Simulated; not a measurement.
Records of electronic-structure calculations. Some values are withheld and marked by numbers in brackets.

```
! title: YbP (Fm-3m): electron–phonon coupling and resistivity
! method: DFT PBEsol, scalar-relativistic, plane waves, PAW; PAW set soft_1
! program: unnamed code
! settings of one run: cutoff 420 eV, 12×12×12 k-mesh, Methfessel-Paxton occupations, smearing width 0.2 eV, 16×16×16 scattering mesh, 4×4×4 q-mesh, PAW set soft 1
! cost: 7 runs, 22 min in all on 4 threads of Arm Neoverse V1, shared host (the runs of this entry)
! notes: The program’s warnings: eigensolver not converged. In the run quoted no mode is imaginary at the wavevectors of the 4×4×4 mesh; wavevectors off that mesh are interpolated. Only scattering by harmonic phonons counts; impurities, grain boundaries and thermal expansion are left out. The 4f states of Yb are treated as bands, without U; where they hold local moments or sit near the Fermi level, these numbers describe another metal than the real one.
! run: PBEsol, q 4×4×4, k 12×12×12, scattering 16×16×16
! coupling constant λ: [1]
! log mean phonon energy ħω_log: 19.9 meV
! states at the Fermi level: 1.60 states/eV/spin/cell
! resistivity at 300 K: 9.54 μΩ cm
! Drude plasma energy: 4.25 eV
! resistivity times mean free path: 8.49 × 10⁻¹⁶ Ω m²
! Hall coefficient at 300 K: 21 × 10⁻¹¹ m³/C
! change between its two finest scattering meshes: λ 24 %, resistivity at 300 K 4 %
! time of that run: 16 min
CELL_PARAMETERS angstrom
0.00000 2.75821 2.75821
2.75821 0.00000 2.75821
2.75821 2.75821 0.00000
ATOMIC_POSITIONS crystal
Yb 0.50000 0.50000 0.50000
P 0.00000 0.00000 0.00000
```

Q: Give the missing entries.

[1] coupling constant λ (YbP (Fm-3m)): 0.150. On the last rung that gave a resistivity at the base settings (q 4×4×4, k 12×12×12, scattering 16×16×16), YbP (Fm-3m) has λ = 0.15 and a phonon-limited resistivity of 9.54 μΩ cm at 300 K.

[Logs are printed without paths, hosts, clocks, repeated set-up lines and the standing remarks that a program may print on its own settings, such as how far it seeks lower states.]

[Hosts, paths, dates, database ids (printed as entryN), source tags and the programs' standing remarks are cut or masked in the printed files.]
